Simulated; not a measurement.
# C_Mg in MgF2 (P4_2/mnm), charge +2

Aim: the structure, spin and electronic states of C_Mg in MgF2 (P4_2/mnm) with charge +2. The model is a cell of 72 host atoms with 1 Mg taken out and 1 C put in.

Program: an electronic-structure code. Level of theory: plane-wave PAW DFT, PBEsol; relaxation and single points of a defect supercell at fixed charge in a uniform background. Results are calculated unless marked as measured.

### 1. The starting structure

The cell holds 72 atoms: 23 Mg, 48 F and 1 C. Its edges and angles: a = 9.279 Å, b = 9.279 Å, c = 9.191 Å, α = 90.0°, β = 90.0°, γ = 90.0°. It derives from MgF2 (space group P4_2/mnm). Nearest the centre at fractional (0.500, 0.500, 0.667): C68 at 0.00 Å, F15 at 1.99 Å, F71 at 1.99 Å, F28 at 2.00 Å, F54 at 2.00 Å, F34 at 2.00 Å, F48 at 2.00 Å, Mg62 at 3.06 Å. The cell carries charge +2.

Known beforehand: the electronic dielectric constant, (2.03, 2.03, 2.06), and the static one, (5.73, 5.73, 4.84), from a response run on this crystal (DFPT, PBEsol) at that run's own cell.

The cell's shortest repeat is 9.2 Å.

### 2. Relaxation, PBEsol

Each atom starts 0.05 Å or so off its site in a random direction: a symmetric start keeps its symmetry, and would miss off-centre moves and Jahn–Teller distortions. Forces are taken at one point at (¼, ¼, ¼). The cell holds 2 electrons fewer than the neutral one, with a uniform background that keeps it neutral on the whole.

A first try with fixed occupations did not converge (100 cycles in all, 79 s). This run has a Fermi–Dirac width of 0.01 eV.

qp2.relax_smeared/input.yaml

```yaml
crystal:
  lattice:
    - [9.27873723, 0.0, 0.0]
    - [0.0, 9.27873723, 0.0]
    - [0.0, 0.0, 9.19092355]
  atoms:
    - { symbol: Mg, position: [0.25, 0.25, 0.16666667] }
    - { symbol: Mg, position: [0.0, 0.0, 0.0] }
    - { symbol: F, position: [0.34826869, 0.34826869, 0.0] }
    - { symbol: F, position: [0.40173131, 0.09826869, 0.16666667] }
    - { symbol: F, position: [0.15173131, 0.15173131, 0.0] }
    - { symbol: F, position: [0.09826869, 0.40173131, 0.16666667] }
    - { symbol: Mg, position: [0.25, 0.25, 0.5] }
    - { symbol: Mg, position: [0.0, 0.0, 0.33333333] }
    - { symbol: F, position: [0.34826869, 0.34826869, 0.33333333] }
    - { symbol: F, position: [0.40173131, 0.09826869, 0.5] }
    - { symbol: F, position: [0.15173131, 0.15173131, 0.33333333] }
    - { symbol: F, position: [0.09826869, 0.40173131, 0.5] }
    - { symbol: Mg, position: [0.25, 0.25, 0.83333333] }
    - { symbol: Mg, position: [0.0, 0.0, 0.66666667] }
    - { symbol: F, position: [0.34826869, 0.34826869, 0.66666667] }
    - { symbol: F, position: [0.40173131, 0.09826869, 0.83333333] }
    - { symbol: F, position: [0.15173131, 0.15173131, 0.66666667] }
    - { symbol: F, position: [0.09826869, 0.40173131, 0.83333333] }
    - { symbol: Mg, position: [0.25, 0.75, 0.16666667] }
    - { symbol: Mg, position: [0.0, 0.5, 0.0] }
    - { symbol: F, position: [0.34826869, 0.84826869, 0.0] }
    - { symbol: F, position: [0.40173131, 0.59826869, 0.16666667] }
    - { symbol: F, position: [0.15173131, 0.65173131, 0.0] }
    - { symbol: F, position: [0.09826869, 0.90173131, 0.16666667] }
    - { symbol: Mg, position: [0.25, 0.75, 0.5] }
    - { symbol: Mg, position: [0.0, 0.5, 0.33333333] }
    - { symbol: F, position: [0.34826869, 0.84826869, 0.33333333] }
    - { symbol: F, position: [0.40173131, 0.59826869, 0.5] }
    - { symbol: F, position: [0.15173131, 0.65173131, 0.33333333] }
    - { symbol: F, position: [0.09826869, 0.90173131, 0.5] }
    - { symbol: Mg, position: [0.25, 0.75, 0.83333333] }
    - { symbol: Mg, position: [0.0, 0.5, 0.66666667] }
    - { symbol: F, position: [0.34826869, 0.84826869, 0.66666667] }
    - { symbol: F, position: [0.40173131, 0.59826869, 0.83333333] }
    - { symbol: F, position: [0.15173131, 0.65173131, 0.66666667] }
    - { symbol: F, position: [0.09826869, 0.90173131, 0.83333333] }
    - { symbol: Mg, position: [0.75, 0.25, 0.16666667] }
    - { symbol: Mg, position: [0.5, 0.0, 0.0] }
    - { symbol: F, position: [0.84826869, 0.34826869, 0.0] }
    - { symbol: F, position: [0.90173131, 0.09826869, 0.16666667] }
    - { symbol: F, position: [0.65173131, 0.15173131, 0.0] }
    - { symbol: F, position: [0.59826869, 0.40173131, 0.16666667] }
    - { symbol: Mg, position: [0.75, 0.25, 0.5] }
    - { symbol: Mg, position: [0.5, 0.0, 0.33333333] }
    - { symbol: F, position: [0.84826869, 0.34826869, 0.33333333] }
    - { symbol: F, position: [0.90173131, 0.09826869, 0.5] }
    - { symbol: F, position: [0.65173131, 0.15173131, 0.33333333] }
    - { symbol: F, position: [0.59826869, 0.40173131, 0.5] }
    - { symbol: Mg, position: [0.75, 0.25, 0.83333333] }
    - { symbol: Mg, position: [0.5, 0.0, 0.66666667] }
    - { symbol: F, position: [0.84826869, 0.34826869, 0.66666667] }
    - { symbol: F, position: [0.90173131, 0.09826869, 0.83333333] }
    - { symbol: F, position: [0.65173131, 0.15173131, 0.66666667] }
    - { symbol: F, position: [0.59826869, 0.40173131, 0.83333333] }
    - { symbol: Mg, position: [0.75, 0.75, 0.16666667] }
    - { symbol: Mg, position: [0.5, 0.5, 0.0] }
    - { symbol: F, position: [0.84826869, 0.84826869, 0.0] }
    - { symbol: F, position: [0.90173131, 0.59826869, 0.16666667] }
    - { symbol: F, position: [0.65173131, 0.65173131, 0.0] }
    - { symbol: F, position: [0.59826869, 0.90173131, 0.16666667] }
    - { symbol: Mg, position: [0.75, 0.75, 0.5] }
    - { symbol: Mg, position: [0.5, 0.5, 0.33333333] }
    - { symbol: F, position: [0.84826869, 0.84826869, 0.33333333] }
    - { symbol: F, position: [0.90173131, 0.59826869, 0.5] }
    - { symbol: F, position: [0.65173131, 0.65173131, 0.33333333] }
    - { symbol: F, position: [0.59826869, 0.90173131, 0.5] }
    - { symbol: Mg, position: [0.75, 0.75, 0.83333333] }
    - { symbol: C, position: [0.5, 0.5, 0.66666667] }
    - { symbol: F, position: [0.84826869, 0.84826869, 0.66666667] }
    - { symbol: F, position: [0.90173131, 0.59826869, 0.83333333] }
    - { symbol: F, position: [0.65173131, 0.65173131, 0.66666667] }
    - { symbol: F, position: [0.59826869, 0.90173131, 0.83333333] }
  host:
    repeats: [2, 2, 3]
    atoms:
      - { symbol: Mg, position: [0.5, 0.5, 0.5] }
      - { symbol: Mg, position: [0.0, 0.0, 0.0] }
      - { symbol: F, position: [0.69653738, 0.69653738, 0.0] }
      - { symbol: F, position: [0.80346262, 0.19653738, 0.5] }
      - { symbol: F, position: [0.30346262, 0.30346262, 0.0] }
      - { symbol: F, position: [0.19653738, 0.80346262, 0.5] }
total_charge: 2
basis:
  ecutwfc: 420
  xc_grid: 2
hamiltonian:
  xc: pbesol
  pseudopotentials: { kind: paw, paw: { folder: soft_1 }, xc_functional: pbe }
kpoints:
  mp_grid: { grid: [1, 1, 1], shift: [0.25, 0.25, 0.25] }
scf:
  occupations: { method: fermi_dirac, width: 0.01 }
  max_iter: 100
output:
  forces: true
  charged_corrections:
    epsilon: [2.03, 2.03, 2.06]
    static_epsilon: [5.73, 5.73, 4.84]
    defect_position: [0.5, 0.5, 0.666667]
relax:
  f_tol: 0.02
  max_steps: 80
  random_displacement: { amplitude: 0.05, seed: 8409 }
checkpoint:
  write: "../qp2.relax_smeared.run"
  compress: false
  write_wavefunctions: true
  write_every: 100000
```

Launch:

```bash
> dft run input.yaml --threads 4 --pin off --max-ram 15073MiB --backend cpu --events-out ev --progress --plain --runs-dir out
```

Numbers of over 12 decimals in the logs are rounded to 6 here.

The program printed:

```text
[... repeated set-up lines and file paths are left out, and long positions are rounded to six places ...]
Engine: dft, aarch64-unknown-linux-gnu
Pseudopotentials: kind: paw
Pseudopotential: Mg, paw, valence charge 10, recommended cutoff 420 eV (normal), soft_1/Mg.paw
Pseudopotential: F, paw, valence charge 7, recommended cutoff 420 eV (normal), soft_1/F.paw
Pseudopotential: C, paw, valence charge 4, recommended cutoff 420 eV (normal), soft_1/C.paw
Functional definition: PBEsol
  exchange = pbesol_x
  correlation = pbesol_c
Crystal: 72 atoms, lattice volume = 791.292 Å³
Basis set: ecut = 420 eV, 15483 PW (Γ), exchange–correlation on 128×128×128 points (8 copies of the dense FFT grid, shifted against one another)
Bands: 356, of which v1, the nominal top of the filled ones, is band 284 counted from 1 (283 counted from 0)
Symmetry: 1 space group operations
k-points: 1
Non-local potential: Mg, projectors of the file, l = 0: 3, l = 1: 2, l = 2: 1
Non-local potential: F, projectors of the file, l = 0: 2, l = 1: 2, l = 2: 1
Non-local potential: C, projectors of the file, l = 0: 2, l = 1: 2, l = 2: 1
PAW form: soft (Blöchl's): semilocal exchange-correlation on the pseudo side does not see the compensation charge
PAW frozen core: Mg, regenerated for the run's functional, and the local potential with it (the file was generated under x = pbe(κ = 0.804, μ = 0.219515), c = pbe(β = 0.066725))
PAW frozen core: F, regenerated for the run's functional, and the local potential with it (the file was generated under x = pbe(κ = 0.804, μ = 0.219515), c = pbe(β = 0.066725))
PAW frozen core: C, regenerated for the run's functional, and the local potential with it (the file was generated under x = pbe(κ = 0.804, μ = 0.219515), c = pbe(β = 0.066725))
PAW one-centre angular grid: Mg, 110 points (default); XC on 64 Gauss nodes
PAW one-centre angular grid: F, 110 points (default); XC on 64 Gauss nodes
PAW one-centre angular grid: C, 110 points (default); XC on 64 Gauss nodes
Initial density: superposition of atomic densities (chi_scale 0.1, normalization cell, long waves kept (reshape's long-wave potential 0.56 eV rms))
Initial wavefunctions: pseudopotential atomic-orbital guess
Functional: x = pbesol(κ = 0.804, μ = 0.123457), c = pbesol(β = 0.046)
SCF iter   1: F=—  HF=-82794.184994 eV  |F-HF|=—  |Δ(HF+E_count)|=         —  Δρ=1.20e-1  dr2=1.07e2  ethr=3.10e-3  ⟨swp⟩=6.0  Hψ=1373  notcnv=0  defer=20
preconditioner: auto → Resta (q_TF=auto, 2.582 Å⁻¹)  ε∞=3.0  [insulator: Δε(μ)=2.112 eV  Ē_g=18.080 eV  σ=0.010 eV  W_gap=1.00  n_scr=250 (ndim 8)  ℏωp=25.9 eV  f_vac=0.006  D(μ)=0.00/eV (n_scr^D=0)  ε∞_Penn≈3.0]
SCF iter   2: F=—  HF=-82765.689066 eV  |F-HF|=—  |Δ(HF+E_count)|=    2.85e1  Δρ=5.42e-2  dr2=3.05e1  ethr=3.10e-3  ⟨swp⟩=3.0  Hψ=681  notcnv=0  defer=67
SCF iter   3: F=—  HF=-82757.821785 eV  |F-HF|=—  |Δ(HF+E_count)|=    7.87e0  Δρ=2.98e-2  dr2=7.65e0  ethr=3.10e-3  ⟨swp⟩=3.0  Hψ=678  notcnv=0  defer=68
SCF iter   4: F=—  HF=-82757.093433 eV  |F-HF|=—  |Δ(HF+E_count)|=   7.28e-1  Δρ=2.13e-2  dr2=4.68e0  ethr=1.35e-3  ⟨swp⟩=3.0  Hψ=563  notcnv=0  defer=67
SCF iter   5: F=—  HF=-82756.734036 eV  |F-HF|=—  |Δ(HF+E_count)|=   3.59e-1  Δρ=1.75e-2  dr2=3.34e0  ethr=8.23e-4  ⟨swp⟩=2.0  Hψ=415  notcnv=0  defer=67
SCF iter   6: F=—  HF=-82756.550058 eV  |F-HF|=—  |Δ(HF+E_count)|=   1.84e-1  Δρ=1.39e-2  dr2=2.19e0  ethr=5.89e-4  ⟨swp⟩=2.0  Hψ=413  notcnv=0  defer=67
SCF iter   7: F=—  HF=-82756.601696 eV  |F-HF|=—  |Δ(HF+E_count)|=   5.16e-2  Δρ=1.45e-2  dr2=2.84e0  ethr=3.86e-4  ⟨swp⟩=3.0  Hψ=294  notcnv=0  defer=67
SCF iter   8: F=—  HF=-82756.504763 eV  |F-HF|=—  |Δ(HF+E_count)|=   9.69e-2  Δρ=1.31e-2  dr2=2.24e0  ethr=3.86e-4  ⟨swp⟩=1.0  Hψ=410  notcnv=0  defer=67
SCF iter   9: F=—  HF=-82756.520317 eV  |F-HF|=—  |Δ(HF+E_count)|=   1.56e-2  Δρ=1.27e-2  dr2=2.03e0  ethr=3.86e-4  ⟨swp⟩=2.0  Hψ=293  notcnv=0  defer=67
SCF iter  10: F=—  HF=-82756.462064 eV  |F-HF|=—  |Δ(HF+E_count)|=   5.83e-2  Δρ=9.98e-3  dr2=1.27e0  ethr=3.57e-4  ⟨swp⟩=1.0  Hψ=410  notcnv=0  defer=67
SCF iter  11: F=—  HF=-82756.455598 eV  |F-HF|=—  |Δ(HF+E_count)|=   6.47e-3  Δρ=9.43e-3  dr2=1.14e0  ethr=2.23e-4  ⟨swp⟩=1.0  Hψ=289  notcnv=0  defer=67
SCF iter  12: F=—  HF=-82756.440170 eV  |F-HF|=—  |Δ(HF+E_count)|=   1.54e-2  Δρ=3.20e-3  dr2=1.30e-1  ethr=2.01e-4  ⟨swp⟩=1.0  Hψ=289  notcnv=0  defer=67
SCF iter  13: F=—  HF=-82756.438736 eV  |F-HF|=—  |Δ(HF+E_count)|=   1.43e-3  Δρ=1.93e-4  dr2=3.34e-4  ethr=2.29e-5  ⟨swp⟩=1.0  Hψ=289  notcnv=0  defer=67
SCF iter  14: F=—  HF=-82756.440714 eV  |F-HF|=—  |Δ(HF+E_count)|=   1.98e-3  Δρ=3.70e-4  dr2=1.69e-3  ethr=5.89e-8  ⟨swp⟩=2.0  Hψ=290  notcnv=0  defer=67
SCF iter  15: F=—  HF=-82756.440702 eV  |F-HF|=—  |Δ(HF+E_count)|=   1.28e-5  Δρ=2.01e-4  dr2=5.08e-4  ethr=5.89e-8  ⟨swp⟩=1.0  Hψ=289  notcnv=0  defer=67
SCF iter  16: F=—  HF=-82756.440700 eV  |F-HF|=—  |Δ(HF+E_count)|=   1.46e-6  Δρ=1.73e-4  dr2=3.80e-4  ethr=5.89e-8  ⟨swp⟩=1.0  Hψ=289  notcnv=0  defer=67
SCF iter  17: F=—  HF=-82756.440696 eV  |F-HF|=—  |Δ(HF+E_count)|=   3.78e-6  Δρ=4.92e-5  dr2=3.07e-5  ethr=5.89e-8  ⟨swp⟩=1.0  Hψ=289  notcnv=0  defer=67
SCF iter  18: F=-82756.440694 eV  HF=-82756.440696 eV  |F-HF|=1.59e-6  |Δ(HF+E_count)|=   3.69e-7  Δρ=1.16e-5  dr2=1.69e-6  ethr=1.76e-9  ⟨swp⟩=3.0  Hψ=699  notcnv=0
SCF 1 converged in 18 iterations: F = -82756.440694 eV  dr2 = 1.69e-6
  greatest PAW one-centre occupation: 1.000 electrons in one spin orbital (limit 2), on the Mg atom at site 49 (counted from 0), in its partial waves of l = 0
relax step   1: F+E_penalty+E_count = -82756.44069438 eV  Δ(F+E_penalty+E_count) = +0.000e0 eV  max|allowed force component| = 1.359e0 eV/Å  Δτ_max = 0.0000 Å  (18 SCF iters, dr2 threshold 1.00e-5 eV, accepted)
[... the SCF cycles and remarks between the steps are left out from here to the last step ...]
relax step   2: F+E_penalty+E_count = -82757.65113509 eV  Δ(F+E_penalty+E_count) = -1.210e0 eV  max|allowed force component| = 1.529e0 eV/Å  Δτ_max = 0.1223 Å  (15 SCF iters, dr2 threshold 1.00e-4 eV, accepted)
relax step   3: F+E_penalty+E_count = -82760.12404526 eV  Δ(F+E_penalty+E_count) = -2.473e0 eV  max|allowed force component| = 2.215e0 eV/Å  Δτ_max = 0.1915 Å  (8 SCF iters, dr2 threshold 1.00e-4 eV, accepted)
relax step   4: F+E_penalty+E_count = -82762.32631477 eV  Δ(F+E_penalty+E_count) = -2.202e0 eV  max|allowed force component| = 1.022e0 eV/Å  Δτ_max = 0.2000 Å  (7 SCF iters, dr2 threshold 1.00e-4 eV, accepted)
relax step   5: F+E_penalty+E_count = -82762.61778746 eV  Δ(F+E_penalty+E_count) = -2.915e-1 eV  max|allowed force component| = 2.566e-1 eV/Å  Δτ_max = 0.0706 Å  (6 SCF iters, dr2 threshold 1.00e-4 eV, accepted)
relax step   6: F+E_penalty+E_count = -82762.65494009 eV  Δ(F+E_penalty+E_count) = -3.715e-2 eV  max|allowed force component| = 1.348e-1 eV/Å  Δτ_max = 0.0241 Å  (6 SCF iters, dr2 threshold 4.15e-6 eV, accepted)
relax step   7: F+E_penalty+E_count = -82762.66701066 eV  Δ(F+E_penalty+E_count) = -1.207e-2 eV  max|allowed force component| = 4.579e-1 eV/Å  Δτ_max = 0.0442 Å  (7 SCF iters, dr2 threshold 1.15e-6 eV, accepted)
relax step   8: F+E_penalty+E_count = -82762.68480542 eV  Δ(F+E_penalty+E_count) = -1.779e-2 eV  max|allowed force component| = 3.551e-1 eV/Å  Δτ_max = 0.0173 Å  (5 SCF iters, dr2 threshold 5.79e-5 eV, accepted)
relax step   9: F+E_penalty+E_count = -82762.75228906 eV  Δ(F+E_penalty+E_count) = -6.748e-2 eV  max|allowed force component| = 6.986e-1 eV/Å  Δτ_max = 0.0857 Å  (6 SCF iters, dr2 threshold 7.58e-5 eV, accepted)
relax step  10: F+E_penalty+E_count = -82762.83393547 eV  Δ(F+E_penalty+E_count) = -8.165e-2 eV  max|allowed force component| = 9.288e-1 eV/Å  Δτ_max = 0.0754 Å  (6 SCF iters, dr2 threshold 1.00e-4 eV, accepted)
relax step  11: F+E_penalty+E_count = -82762.97379049 eV  Δ(F+E_penalty+E_count) = -1.399e-1 eV  max|allowed force component| = 8.495e-1 eV/Å  Δτ_max = 0.0670 Å  (6 SCF iters, dr2 threshold 1.00e-4 eV, accepted)
relax step  12: F+E_penalty+E_count = -82763.71214329 eV  Δ(F+E_penalty+E_count) = -7.384e-1 eV  max|allowed force component| = 1.467e0 eV/Å  Δτ_max = 0.2000 Å  (7 SCF iters, dr2 threshold 1.00e-4 eV, accepted)
relax step  13: F+E_penalty+E_count = -82764.20628518 eV  Δ(F+E_penalty+E_count) = -4.941e-1 eV  max|allowed force component| = 1.647e0 eV/Å  Δτ_max = 0.1151 Å  (5 SCF iters, dr2 threshold 1.00e-4 eV, accepted)
relax step  14: F+E_penalty+E_count = -82764.64675717 eV  Δ(F+E_penalty+E_count) = -4.405e-1 eV  max|allowed force component| = 1.297e0 eV/Å  Δτ_max = 0.1947 Å  (6 SCF iters, dr2 threshold 1.00e-4 eV, accepted)
relax step  15: F+E_penalty+E_count = -82764.76188600 eV  Δ(F+E_penalty+E_count) = -1.151e-1 eV  max|allowed force component| = 2.231e-1 eV/Å  Δτ_max = 0.1489 Å  (5 SCF iters, dr2 threshold 1.00e-4 eV, accepted)
relax step  16: F+E_penalty+E_count = -82764.77665519 eV  Δ(F+E_penalty+E_count) = -1.477e-2 eV  max|allowed force component| = 5.524e-2 eV/Å  Δτ_max = 0.0660 Å  (6 SCF iters, dr2 threshold 3.11e-6 eV, accepted)
relax step  17: F+E_penalty+E_count = -82764.77913672 eV  Δ(F+E_penalty+E_count) = -2.482e-3 eV  max|allowed force component| = 5.898e-2 eV/Å  Δτ_max = 0.0254 Å  (7 SCF iters, accepted)
SCF iter   1: F=—  HF=-82764.777592 eV  |F-HF|=—  |Δ(HF+E_count)|=         —  Δρ=9.54e-4  dr2=1.52e-3  ethr=3.10e-6  ⟨swp⟩=5.0  Hψ=902  notcnv=0  defer=68
SCF iter   2: F=—  HF=-82764.777428 eV  |F-HF|=—  |Δ(HF+E_count)|=   1.64e-4  Δρ=4.76e-4  dr2=3.84e-4  ethr=2.68e-7  ⟨swp⟩=2.0  Hψ=472  notcnv=0  defer=68
SCF iter   3: F=—  HF=-82764.777428 eV  |F-HF|=—  |Δ(HF+E_count)|=   1.62e-7  Δρ=1.06e-4  dr2=4.98e-5  ethr=6.77e-8  ⟨swp⟩=3.0  Hψ=423  notcnv=0  defer=68
SCF iter   4: F=—  HF=-82764.779378 eV  |F-HF|=—  |Δ(HF+E_count)|=   1.95e-3  Δρ=2.06e-5  dr2=2.22e-6  ethr=8.78e-9  ⟨swp⟩=3.0  Hψ=492  notcnv=0  defer=68
SCF iter   5: F=—  HF=-82764.779379 eV  |F-HF|=—  |Δ(HF+E_count)|=   5.61e-7  Δρ=4.52e-6  dr2=1.55e-7  ethr=3.91e-10  ⟨swp⟩=3.0  Hψ=546  notcnv=0  defer=68
SCF iter   6: F=-82764.779379 eV  HF=-82764.779379 eV  |F-HF|=1.94e-8  |Δ(HF+E_count)|=   8.29e-8  Δρ=2.78e-6  dr2=3.60e-8  ethr=1.76e-11  ⟨swp⟩=4.0  Hψ=1120  notcnv=0
SCF 18 converged in 6 iterations: F = -82764.779379 eV  dr2 = 3.60e-8
relax step  18: F+E_penalty+E_count = -82764.77937897 eV  Δ(F+E_penalty+E_count) = -2.422e-4 eV  max|allowed force component| = 1.822e-2 eV/Å  Δτ_max = 0.0126 Å  (6 SCF iters, accepted)
NSCF: frozen V_eff on 1 k-points
the band table was solved once a step of the walk had ended and its energy, with any forces and stress, was formed, with the checks that follow a solve (1304 applications of the Hamiltonian). They found nothing against the state; [...]
SCF converged after 6 iterations
Free energy (F): -82764.779379 eV
Harris-Foulkes:  -82764.779379 eV  (|F-HF|=1.94e-8)
Internal energy: -82764.779379 eV  (E = F + TS)
E sigma→0 (E₀):  -82764.779379 eV
Fermi energy:    5.978468 eV
--- Per-component energies (eV) ---
  E_band       = -9666.853140
  E_kinetic    = 11240.917910
  E_local      = -65669.836977  (includes V_loc(G=0)·N_el)
  E_nonlocal   = 8711.096189
  E_hartree    = 23043.189568
  E_xc         = -4308.167747
  E_vxc        = -5561.545969  (∫ρ·V_xc dr)
  E_paw        = -16277.669229  (= ΣΔE_a)
  E_vpaw       = -4473.891637  (= ΣTr[D̂ρ^β])
  E_aug_tail   = 0.029481  (compensation charges beyond the density's cutoff)
  E_ewald      = -39507.750755
  E_core_change = 3.412182  (= ΣΔE_core)
  E_smearing   = -0.000000  (= −TS)
  E_closure    = -0.000000  (closes the sum)
  E_deformation_potential = 25.360075  (in the stress; not in F)
  Σ components = -82764.779379   (vs F -82764.779379, Δ=0.00e0)
--- Forces (eV/Å), atoms counted from 1 ---
  atom   1  Mg     0.00190432    -0.00068777     0.00336560
  atom   2  Mg    -0.00023774    -0.00107500     0.00059360
  [... 12 atoms left out ...]
  atom  15  F      0.00023742    -0.00140398    -0.00291999
  [... 12 atoms left out ...]
  atom  28  F     -0.00161369     0.00340583    -0.00543033
  [... 5 atoms left out ...]
  atom  34  F     -0.00233067     0.00148593    -0.00300207
  atom  35  F      0.00120125     0.00050777    -0.00116872
  [... 12 atoms left out ...]
  atom  48  F     -0.00007385     0.00417956    -0.00351958
  [... 5 atoms left out ...]
  atom  54  F      0.00074041    -0.00120123     0.00009868
  [... 1 atom left out ...]
  atom  56  Mg     0.00100983     0.00104374    -0.00214383
  [... 5 atoms left out ...]
  atom  62  Mg     0.00072629    -0.00074173    -0.00460659
  [... 5 atoms left out ...]
  atom  68  C     -0.00165129    -0.00519146     0.01822122
  [... 2 atoms left out ...]
  atom  71  F      0.00190935    -0.00186096    -0.00154646
  [... 1 atom left out ...]
  max |Σ_I F_I| component: 7.99e-5 eV/Å
--- Charged-cell corrections in eV (Makov–Payne, q = +2.000 e, ε = [5.730, 5.730, 4.840]) ---
  F (periodic)     = -82764.779379  (uncorrected; the corrections below are reported, never added to it)
  E_corr1          = +1.627891  (monopole, q²α_M/2ε̄L, of the cell on which ε is isotropic)
  F Makov-Payne    = -82763.151488  (F + E_corr1; no measured alignment; for a localised charge, not one spread in a band: unchecked)
  no potential alignment in this run, which stands beside a crystal: run the host's input off dft write-host-input, and read the two finished runs by dft place-levels (neither reads a slab, a wire or a sheet, whose cell leaves a vacuum)
--- Band table (eV) ---
  k-point 0: bands = ["-69.3602", "-68.6481", "-68.6349", "-68.5934", [... 348 left out ...] "17.6727", "17.7251", "17.7507", "17.8073"]
--- Relaxed structure (18 steps of the walk, 18 accepted, 0 SCFs on fresh bases) ---
  F+E_penalty+E_count = -82764.77937897 eV   max|allowed force component| = 1.822e-2 eV/Å
  atoms:
    - { symbol: Mg, position: [0.253150, 0.252092, 0.166436] }
    - { symbol: Mg, position: [-0.009161, 0.000471, 0.004266] }
    [... 12 atoms left out ...]
    - { symbol: F, position: [0.347350, 0.378976, 0.650567] }
    [... 12 atoms left out ...]
    - { symbol: F, position: [0.391058, 0.571797, 0.517553] }
    [... 5 atoms left out ...]
    - { symbol: F, position: [0.437090, 0.568160, 0.748292] }
    - { symbol: F, position: [0.159472, 0.650520, 0.668146] }
    [... 12 atoms left out ...]
    - { symbol: F, position: [0.562821, 0.436950, 0.587868] }
    [... 5 atoms left out ...]
    - { symbol: F, position: [0.596481, 0.381727, 0.848006] }
    [... 1 atom left out ...]
    - { symbol: Mg, position: [0.516335, 0.483229, 0.000921] }
    [... 5 atoms left out ...]
    - { symbol: Mg, position: [0.497026, 0.503421, 0.310986] }
    [... 5 atoms left out ...]
    - { symbol: C, position: [0.439736, 0.489069, 0.631440] }
    [... 2 atoms left out ...]
    - { symbol: F, position: [0.663021, 0.666584, 0.663968] }
    [... 1 atom left out ...]
```

The job ended after 4.6 min (4 threads of Arm Neoverse V1, shared host; peak memory 1.8 GiB; 17 min of CPU time).

(Continued in part 2 of 2.)

[Logs are printed without paths, hosts, clocks, repeated set-up lines and the standing remarks that a program may print on its own settings, such as how far it seeks lower states.]

[Hosts, paths, dates, database ids (printed as entryN), source tags and the programs' standing remarks are cut or masked in the printed files.]

[A defect's name tells the site on which it was built; relaxed atoms can leave that site.]

[For some hosts the program warned that the k-mesh of the response run may be too coarse for force constants and the static dielectric constant; such warnings are not shown here.]
